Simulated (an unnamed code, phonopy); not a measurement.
# SnO2 (Cassiterite): B_T against temperature, fitted and tested on a withheld row

System: SnO2 (Cassiterite), 2 Sn and 4 O in the cell, space group P4_2/mnm. Cell as run: a = 4.720, b = 4.720, c = 3.189 Å, angles 90.0, 90.0, 90.0°, 6 atoms. From the study “SnO2 (Cassiterite, P4_2/mnm): a volume series of phonon spectra”.

Method: DFT LDA, scalar-relativistic, plane waves, PAW; PAW set soft_1 (unnamed code). Settings shared by all rows: cutoff 420 eV.

Phonopy-qha, vinet fit of F(V) at each temperature; no electronic free energy.

The table, with one value held back:

| temperature (K) | B_T (GPa) |
| --- | --- |
| 100 | 198.02 |
| 150 | 197.30 |
| 200 | 196.35 |
| 250 | 195.25 |
| 300 | 194.05 |
| 350 | 192.79 |
| 400 | 191.49 |
| 450 | 190.17 |
| 500 | 188.84 |
| 550 | ? |
| 600 | 186.14 |
| 650 | 184.78 |
| 700 | 183.42 |
| 750 | 182.06 |
| 800 | 180.70 |
| 850 | 179.34 |
| 900 | 177.98 |
| 950 | 176.62 |
| 1000 | 175.26 |
| 1050 | 173.90 |
| 1100 | 172.55 |
| 1150 | 171.20 |
| 1200 | 169.85 |
| 1250 | 168.50 |

Q: What B_T should the row at temperature = 550 K hold? Fit a suitable law to the other rows.

**Law.** Once most modes are excited, both the growth of the volume and the vibrations' own part of the curvature go almost in proportion to T, so B_T is close to a straight line. Only rows from 300 K up are used. In symbols, B_T = c0 + c1 τ, τ = T/100 K, with B_T in GPa.

**Fit.** Least squares on 19 rows: the means are 7.86842 for τ and 181.034 for the value; the sums about the means are Sxx = 160.921 and Sxy = -434.846. So c1 = Sxy/Sxx = -2.7022 and c0 = 181.034 − c1 × 7.86842 = 202.296.

| temperature (K) | τ | computed | fit | computed − fit |
| --- | --- | --- | --- | --- |
| 300 | 3 | 194.05 | 194.189 | -0.139 |
| 350 | 3.5 | 192.79 | 192.838 | -0.048 |
| 400 | 4 | 191.49 | 191.487 | 0.003 |
| 450 | 4.5 | 190.17 | 190.136 | 0.034 |
| 500 | 5 | 188.84 | 188.785 | 0.055 |
| 600 | 6 | 186.14 | 186.083 | 0.057 |
| 650 | 6.5 | 184.78 | 184.732 | 0.048 |
| 700 | 7 | 183.42 | 183.381 | 0.039 |
| 750 | 7.5 | 182.06 | 182.029 | 0.031 |
| 800 | 8 | 180.70 | 180.678 | 0.022 |
| 850 | 8.5 | 179.34 | 179.327 | 0.013 |
| 900 | 9 | 177.98 | 177.976 | 0.004 |
| 950 | 9.5 | 176.62 | 176.625 | -0.005 |
| 1000 | 10 | 175.26 | 175.274 | -0.014 |
| 1050 | 10.5 | 173.90 | 173.923 | -0.023 |
| 1100 | 11 | 172.55 | 172.572 | -0.022 |
| 1150 | 11.5 | 171.20 | 171.221 | -0.021 |
| 1200 | 12 | 169.85 | 169.870 | -0.020 |
| 1250 | 12.5 | 168.50 | 168.518 | -0.018 |

The modulus falls by 2.7 GPa for each 100 K, 1.4 % of its value at 300 K.

**Prediction.** At temperature = 550 K, τ = 5.5, so the law predicts 187.434 GPa. The computed value is 187.49 GPa, 0.056 above the prediction (under 0.1 % of it). The row lies between fitted rows, so this is an interpolation. The miss is 1.3 times the rms residual of the fit, 0.044.

Wall times in the study that this comes from, which may hold more runs than are used here (unnamed code, LDA, SnO2, 6 atoms, cutoff 420 eV), all on 1 × NVIDIA GB200 with 18 threads of Arm Neoverse V2, shared host:

| run | k-mesh | q-mesh | runs | wall time |
| --- | --- | --- | --- | --- |
| SCF | 4×4×6 | – | 1 | 1.5 s |
| cell relaxation | 6×6×8 | – | 7 | 2.1 to 5.1 s each |
| DFPT phonons | 6×6×8 | 2×2×4 | 6 | 11 to 13 s each |

[Hosts, paths, dates, database ids (printed as entryN), source tags and the programs' standing remarks are cut or masked in the printed files.]

[A step with changed settings may run another functional than the one named; its input shows which.]

[Pressures of single members of a volume series are the stress at the run's cutoff; with an incomplete basis they can lie off −dE/dV of the same runs, and they are not shown converged.]
